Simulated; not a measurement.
# InAs (F-43m): from the cell to its phonons

Wanted: phonon frequencies of InAs (F-43m) and what follows from them.

Program: an electronic-structure code. Level of theory: DFT PBEsol, scalar-relativistic, plane waves, PAW; PAW set soft_1. Results are calculated unless marked as measured.

Report form: the programs' logs are mostly left out.

The database entry behind the starting cell differs from later determinations by our own check (about 0.4 % short), so it need not match the best structure at ambient conditions.

## Step 1: The starting structure

It takes space group F-43m (No. 216, cubic). The conventional cell has a = 6.036 Å, b = 6.036 Å, c = 6.036 Å, α = 90.00°, β = 90.00°, γ = 90.00°. Nearest to In lie 4 As at 2.61 Å. Nearest to As lie 4 In at 2.61 Å. Farther neighbours are not listed.

As a file:

```cif
data_structure
_symmetry_space_group_name_H-M 'P 1'
_symmetry_Int_Tables_number 1
_cell_length_a 4.2681
_cell_length_b 4.2681
_cell_length_c 4.2681
_cell_angle_alpha 60.000
_cell_angle_beta 60.000
_cell_angle_gamma 60.000
_cell_volume 54.98
loop_
_atom_site_label
_atom_site_type_symbol
_atom_site_fract_x
_atom_site_fract_y
_atom_site_fract_z
_atom_site_occupancy
In1 In 0.00000 0.00000 0.00000 1
As2 As 0.25000 0.25000 0.25000 1
```

## Step 2: Relaxation

The cell and atoms are relaxed, since residual forces and stress would shift the frequencies.

The input, input.yaml:

```yaml
crystal:
  lattice:
    - [0.0, 3.018, 3.018]
    - [3.018, 0.0, 3.018]
    - [3.018, 3.018, 0.0]
  atoms:
    - { symbol: In, position: [0.0, 0.0, 0.0] }
    - { symbol: As, position: [0.25, 0.25, 0.25] }
kpoints:
  mp_grid: { grid: [12, 12, 12] }
hamiltonian:
  xc: pbesol
  pseudopotentials: { kind: paw, paw: { folder: soft_1 }, xc_functional: pbe }
scf:
  occupations: { method: gaussian, width: 0.1 }
output:
  forces: true
  stress: true
  eigenvalues: true
relax:
  adjacent_minimum: "off"
  f_tol: 0.005
  max_steps: 80
  cell: { stress_tol: 0.05 }
```

On the command line:

```bash
> dft run input.yaml --threads 4 --pin off --max-ram 10240MiB --backend cpu --events-out ev --progress --plain --runs-dir out
```

It took 8 s on 4 threads of Intel Xeon 6975P-C (Granite Rapids), shared host; peak memory 0.45 GiB.

Step by step:

```tsv
step	energy less that of the first step (eV)	largest force component (eV/Å)	pressure (GPa)	volume (Å³)
1	0.0000	0.0000	1.51	54.98
2	-0.0056	0.0000	-0.46	56.87
3	-0.0063	0.0000	-0.02	56.42
4*	-0.0065	0.0000	-0.02	56.42
```

Relaxation steps marked * repeat the geometry before them on a plane-wave basis chosen anew for their cell, so energy and pressure can jump there.

Forces are held to the 24 operations that the run works with; a distortion that breaks them can't arise in this run.

```tsv
conventional cell, symmetrised	before	after	change
a (Å)	6.036	6.088	+0.9 %
b (Å)	6.036	6.088	+0.9 %
c (Å)	6.036	6.088	+0.9 %
volume (Å³/atom)	27.49	28.21	+2.6 %
```

The relaxed structure:

```xyz
2
Lattice="0.0000 3.0441 3.0441 3.0441 0.0000 3.0441 3.0441 3.0441 0.0000" Properties=species:S:1:pos:R:3 pbc="T T T"
In    0.0000    0.0000    0.0000
As    1.5220    1.5220    1.5220
```

This step gave:

```yaml
pressure: -0.02059 GPa
volume_per_atom: 28.21 Å³
gap_on_the_k_mesh: 0 eV
```

In this step the volume went from 27.49 to 28.21 Å³/atom.

## Step 3: Relaxing to small forces for the phonons

Phonons need a cell at rest on their own settings, so the relaxation is repeated with tight tolerances on forces and stress on the k mesh and occupations of the first response run.

input.yaml, the sections that differ from step 2:

```yaml
crystal:
  lattice:
    - [0.0, 3.0440857753, 3.0440857753]
    - [3.0440857753, 0.0, 3.0440857753]
    - [3.0440857753, 3.0440857753, 0.0]
  atoms:
    - { symbol: In, position: [0.0, 0.0, 0.0] }
    - { symbol: As, position: [0.25, 0.25, 0.25] }
scf:
  occupations: { method: methfessel_paxton, width: 0.2 }
relax:
  adjacent_minimum: "off"
  f_tol: 0.001
  max_steps: 60
  cell: { stress_tol: 0.01 }
# kpoints, hamiltonian, output: as in step 2
```

The job ended after 5.5 s (4 threads; peak memory 0.44 GiB; 18 s of CPU time).

Little changed from the start: no atom moved by 0.005 Å and no cell edge by 0.1 %.

Numbers from this step:

```yaml
pressure: 0.008048 GPa
volume_per_atom: 28.19 Å³
```

The forces vanish by symmetry and the pressure is 0.008 GPa, within the tolerances set. The cell now holds 28.19 Å³/atom.

## Step 4: Zone-centre response

The zone centre comes first: it holds the modes that light can see, as far as symmetry allows. No field response is asked, since the mesh shows no gap.

input.yaml, the sections that differ from step 3:

```yaml
crystal:
  lattice:
    - [0.0, 3.0435397065, 3.0435397065]
    - [3.0435397065, 0.0, 3.0435397065]
    - [3.0435397065, 3.0435397065, 0.0]
  atoms:
    - { symbol: In, position: [0.0, 0.0, 0.0] }
    - { symbol: As, position: [0.25, 0.25, 0.25] }
output:
  eigenvalues: true
phonons:
  method: dfpt
# kpoints, hamiltonian, scf: as in step 3
# relax: removed
```

It took 11 s on 4 threads; peak memory 0.76 GiB.

This step gave:

| Quantity | Value |
| --- | --- |
| sum-rule residual before enforcement | 5.20e-5 eV/Å² |
| point group | -43m |
| highest optical mode at the zone centre (no LO-TO term) | 208.0 cm⁻¹ |
| lowest optical zone-centre mode | 208.0 cm⁻¹ |

Patterns of degenerate modes are one choice out of their space. The modes at Γ (shares of kinetic energy by element, %):

```tsv
mode	frequency (cm⁻¹)	symmetry	In %	As %
1	0.0	acoustic	61	39
2	0.0	acoustic	61	39
3	0.0	acoustic	61	39
4	208.0	T2	39	61
5	208.0	T2	39	61
6	208.0	T2	39	61
```

Displacements in mode 4 (208.0 cm⁻¹), the largest set to 1:
```
In1  0.00 -0.65 -0.30
As2  0.01  1.00  0.46
```

Before it was imposed, the acoustic sum rule was missed by 5.2e-5 eV/Å². Small misses are needed for a sound result but don't prove that mesh and cutoff are converged. The lowest optical mode is real, 208 cm⁻¹.

## Step 5: The dispersion

Stability and thermal properties need the whole zone. Linear response on a 4×4×4 q mesh gives force constants as far as a supercell of that size would.

input.yaml, as its differences from that of step 4:

```diff
@@ -19 +19,8 @@
   method: dfpt
+  qmesh: [4, 4, 4]
+  temperatures: { t_max: 1000, t_step: 50 }
+  qpath:
+    path:
+      - [[0.0, 0.0, 0.0], [-0.5, -0.5, 0.0], [-0.375, -0.375, 0.25]]
+      - [[-0.375, 0.0, 0.375], [0.0, 0.0, 0.0], [0.0, 0.0, 0.5], [-0.5, -0.25, 0.25], [-0.5, -0.5, 0.0]]
+    npoints: 10
```

It took 3.9 min on 4 threads; peak memory 3.9 GiB; 14 min of CPU time.

Numbers from this step:

```
sum-rule residual before enforcement                       : 5.15e-5 eV/Å²
lowest frequency on the path                               : 0 cm⁻¹
highest frequency on the path or at a solved wavevector    : 222.2 cm⁻¹
mean frequency                                             : 142.3 cm⁻¹
Debye temperature (second moment)                          : 295 K
logarithmic mean frequency                                 : 119.5 cm⁻¹
lowest mode on the q mesh (acoustic modes at Γ apart)      : 34.69 cm⁻¹
zero-point energy per atom                                 : 26.46 meV
heat capacity at 300 K                                     : 23.79 J/(mol atoms K)
vibrational entropy at 300 K                               : 39.43 J/(mol atoms K)
edges of the widest gap between branches, on path and mesh : 164.5, 177.2 cm⁻¹
```

Frequencies (cm⁻¹) solved at each irreducible wavevector; negative means imaginary. Frequencies by wavevector, by row:

```tsv
q in reciprocal lattice units	star	mode 1	mode 2	mode 3	mode 4	mode 5	mode 6
0 0 0	1	0	0	0	208	208	208
0 0 0.25	8	34.7	34.7	96.4	208.5	208.5	219.3
0 0 -0.5	4	40.8	40.8	147.5	200.1	209.3	209.3
0 0.25 0.25	6	46.2	46.2	99.2	207.6	207.6	220.3
0 0.25 -0.5	24	49.3	66.9	135.4	192	208.5	218.5
0 0.25 -0.25	12	48	67.4	120.9	194.4	207.5	221.1
0 -0.5 -0.5	3	48.5	48.5	164.5	191.9	209.8	209.8
0.25 -0.5 -0.25	6	60.5	73.2	144.6	177.2	210.3	220.6
```

Interpolated from a 4×4×4 q mesh. The phonon branches at the labelled points (cm⁻¹):

```tsv
point	branch 1	branch 2	branch 3	branch 4	branch 5	branch 6
Γ	0	0	0	208	208	208
halfway	46	46	99	208	208	220
X	48	48	164	192	210	210
halfway	51	56	160	187	210	214
U	54	65	149	182	209	220
jump to K	54	65	149	182	209	220
halfway	39	61	101	206	208	219
Γ	0	0	0	208	208	208
halfway	35	35	96	208	208	219
L	41	41	148	200	209	209
halfway	52	64	137	187	209	219
W	61	73	145	177	210	221
halfway	55	61	155	184	210	216
X	48	48	164	192	210	210
```

Tetrahedra on a 20×20×20 mesh, mean over bins of 2 cm-1. Interpolated from a 4×4×4 q mesh. The phonon density of states by wavenumber; read off at these points:

```tsv
wavenumber (cm⁻¹)	phonon density of states (1/cm⁻¹/cell)
1.0	1.0e-5
7.0	1.9e-4
13.0	9.9e-4
19.0	0.0024
25.0	0.00462
31.0	0.00812
37.0	0.0152
43.0	0.0498
49.0	0.0742
51.0	0.0941
55.0	0.0760
61.0	0.0413
67.0	0.0816
73.0	0.00389
79.0	0.00245
85.0	0.00299
91.0	0.00378
97.0	0.0046
103.0	0.00582
109.0	0.00731
115.0	0.00918
121.0	0.0118
127.0	0.0160
133.0	0.0243
137.0	0.0476
139.0	0.0362
145.0	0.0193
151.0	0.00764
157.0	0.0039
163.0	9.1e-4
169.0	0
175.0	0
181.0	0.0234
187.0	0.0332
193.0	0.0306
199.0	0.0263
205.0	0.0296
209.0	0.498
211.0	0.0287
217.0	0.126
219.0	0.180
223.0	0.00132
```

The partial phonon density of states has structure finer than the step of the table below, so its rows give means over 5 cm⁻¹, whole bins alone (the curve runs from -10 to 239 cm⁻¹). Peaks (cm⁻¹: height): As 51.0: 0.0271, 209.1: 0.154, 218.5: 0.0939; In 51.0: 0.0585, 65.1: 0.0461, 137.1: 0.0317, 209.1: 0.0781, 218.5: 0.0382.

Phonopy on the run's constants, 17x17x17 mesh, Gaussian sigma 2.0 cm-1. Interpolated from a 4×4×4 q mesh. Partial phonon density of states against wavenumber; means over each step; values in 1/cm⁻¹/cell:

```tsv
wavenumber (cm⁻¹)	As	In
-5	6.4e-6	7.6e-6
0	3.7e-5	5.6e-5
5	4.8e-5	7.6e-5
10	3.1e-4	4.8e-4
15	4.5e-4	7.2e-4
20	0.00128	0.00204
25	0.00173	0.00282
30	0.00290	0.00488
35	0.00466	0.00812
40	0.0111	0.0203
45	0.0179	0.0347
50	0.0248	0.0527
55	0.0221	0.0504
60	0.0158	0.0372
65	0.0171	0.0415
70	0.00851	0.0205
75	0.00176	0.00349
80	7.4e-4	0.00128
85	0.00121	0.00214
90	0.00131	0.00238
95	0.00143	0.00266
100	0.00182	0.00352
105	0.00211	0.00423
110	0.00238	0.00509
115	0.00292	0.00658
120	0.00320	0.00793
125	0.00395	0.0109
130	0.00469	0.0153
135	0.00597	0.0256
140	0.00504	0.0278
145	0.00225	0.0171
150	9.0e-4	0.00836
155	4.1e-4	0.00488
160	1.3e-4	0.00262
165	1.9e-5	6.2e-4
170	1.3e-5	1.7e-5
175	0.00192	8.3e-5
180	0.0161	0.00136
185	0.0276	0.00418
190	0.0259	0.00601
195	0.0215	0.00652
200	0.0191	0.00728
205	0.0622	0.0311
210	0.115	0.0575
215	0.0570	0.0242
220	0.0720	0.0287
225	0.0105	0.00393
230	5.9e-5	2.0e-5
235	0	0
```

Second derivatives of the energy by pair, one row for each kind of neighbour of each atom listed. Each entry sums the pair over the periodic images of the supercell that the q mesh stands for, and in a polar crystal it holds the long-range dipole part too. Force constants by pair, by row:

```tsv
atom	neighbour	distance (Å)	third of the trace (eV/Å²)	along the pair's line (eV/Å²)
In1	itself	0	7.694	–
In1	As	2.636	-1.912	-5.026
In1	In	4.304	0.0119	-0.4068
In1	As	5.047	0.0033	0.0696
In1	In	6.087	-0.0172	-0.0418
In1	As	6.633	0.0061	0.1193
In1	In	7.455	-0.0224	-0.059
As2	itself	0	8.896	–
As2	In	2.636	-1.912	-5.026
As2	As	4.304	-0.0996	-0.3714
As2	In	5.047	0.0033	0.0696
As2	As	6.087	-0.0031	-0.0161
As2	In	6.633	0.0061	0.1193
As2	As	7.455	-0.0085	-0.0271
```

Harmonic thermodynamic functions per atom, from the density of states. Interpolated from a 4×4×4 q mesh. Thermodynamic functions, by row:

```tsv
T (K)	F_vib (meV/atom)	S (J/mol-atom/K)	C_V (J/mol-atom/K)
0	26.46	0	0
50	25.2	6.675	9.597
100	19.29	15.97	17.32
200	-5.07	30.02	22.48
300	-41.34	39.43	23.79
400	-85.95	46.35	24.28
500	-136.9	51.79	24.51
600	-193	56.27	24.64
700	-253.3	60.08	24.72
800	-317.3	63.38	24.77
900	-384.6	66.31	24.81
1000	-454.7	68.92	24.83
```

Harmonic mean-square displacement, third of the trace. Interpolated from a 4×4×4 q mesh. Mean square displacements, by row:

```tsv
T (K)	In1 U_eq (Å²)	As2 U_eq (Å²)
0	0.00184	0.00191
100	0.00491	0.00437
300	0.01385	0.01181
600	0.02753	0.02335
```

Symmetry leaves 8 wavevectors to solve. The lowest mode among them, the acoustic zeros apart, lies at q = (0, 0, 0.25) and is real, 34.7 cm⁻¹.

## Step 6: Isotope substitution

An isotope changes the mass and not the force constants, so no new electronic calculation is needed; the shifts show which modes move this element.

The same force constants with the mass of In changed from 114.818 to 112.904 u (phonopy, no LO-TO term). Both lists are sorted by frequency; levels can cross, so a row need not hold one and the same mode. Modes under 3 cm⁻¹ are left out. Isotope shifts, by row:

```tsv
q	rank	natural mass (cm⁻¹)	changed mass (cm⁻¹)
0 0 0	4	208	208.7
0 0 0	5	208	208.7
0 0 0	6	208	208.7
0 0 0.25	1	34.69	34.88
0 0 0.25	2	34.69	34.88
0 0 0.25	3	96.37	96.9
0 0 0.25	4	208.5	209.2
0 0 0.25	5	208.5	209.2
0 0 0.25	6	219.3	220
0 0 -0.5	1	40.79	41.01
0 0 -0.5	2	40.79	41.01
0 0 -0.5	3	147.5	148.6
0 0 -0.5	4	200.1	200.3
0 0 -0.5	5	209.3	209.9
0 0 -0.5	6	209.3	209.9
0 0.25 0.25	1	46.22	46.48
0 0.25 0.25	2	46.22	46.48
0 0.25 0.25	3	99.23	99.76
0 0.25 0.25	4	207.6	208.1
0 0.25 0.25	5	207.6	208.1
0 0.25 0.25	6	220.3	221
```

A mode of this element alone would shift by +0.84 %. The highest zone-centre frequency without the field goes from 208.0 to 208.7 cm⁻¹ (+0.3 %). The product of the frequency ratios over all optical modes at Γ is 1.010; the product rule, (m/m′)^(3k/2) (M′/M)^(3/2) with k = 1 such atoms and M the mass of the cell, gives 1.010.

## Step 7: Results

| Quantity | Value |
| --- | --- |
| space group after relaxation (within 0.01 Å) | F-43m |
| volume per atom | 28.2 Å³ |
| electronic character | no gap on this mesh |
| highest optical mode at the zone centre (no LO-TO term) | 208 cm⁻¹ |
| lowest optical zone-centre mode | 208 cm⁻¹ |
| lowest mode on the q mesh (acoustic modes at Γ apart) | 34.7 cm⁻¹ |
| highest frequency on the path or at a solved wavevector | 222 cm⁻¹ |
| zero-point energy per atom | 26.5 meV |
| heat capacity at 300 K | 23.8 J/(mol atoms K) |
| vibrational entropy at 300 K | 39.4 J/(mol atoms K) |
| Debye temperature (second moment) | 295 K |
| imaginary modes on the 4×4×4 q mesh | none |

In words: The structure is a minimum as far as tested: no mode is imaginary at the 8 irreducible wavevectors of the 4×4×4 mesh, and the softest away from the acoustic zeros lies at 35 cm⁻¹. The optical modes at Γ form one degenerate level at 208 cm⁻¹. On the path and the mesh, the widest gap between branches runs from 164 to 177 cm⁻¹. Where the functional closes the gap at Γ, the partly filled states at that one point of a Γ-centred mesh soften the zone-centre modes by up to a few per cent. With no gap, or one that is small against the smearing, the frequencies hang on the k mesh and the smearing, most of all near Kohn anomalies. A semilocal functional can close a gap that the real compound would have, so the metallic treatment may be an artefact of the level. The PAW files were made for PBE and serve the other functionals too. These are harmonic frequencies at zero temperature: anharmonic shifts, linewidths and thermal expansion are left out.

[Logs are printed without paths, hosts, clocks, repeated set-up lines and the standing remarks that a program may print on its own settings, such as how far it seeks lower states.]

[Hosts, paths, dates, database ids (printed as entryN), source tags and the programs' standing remarks are cut or masked in the printed files.]
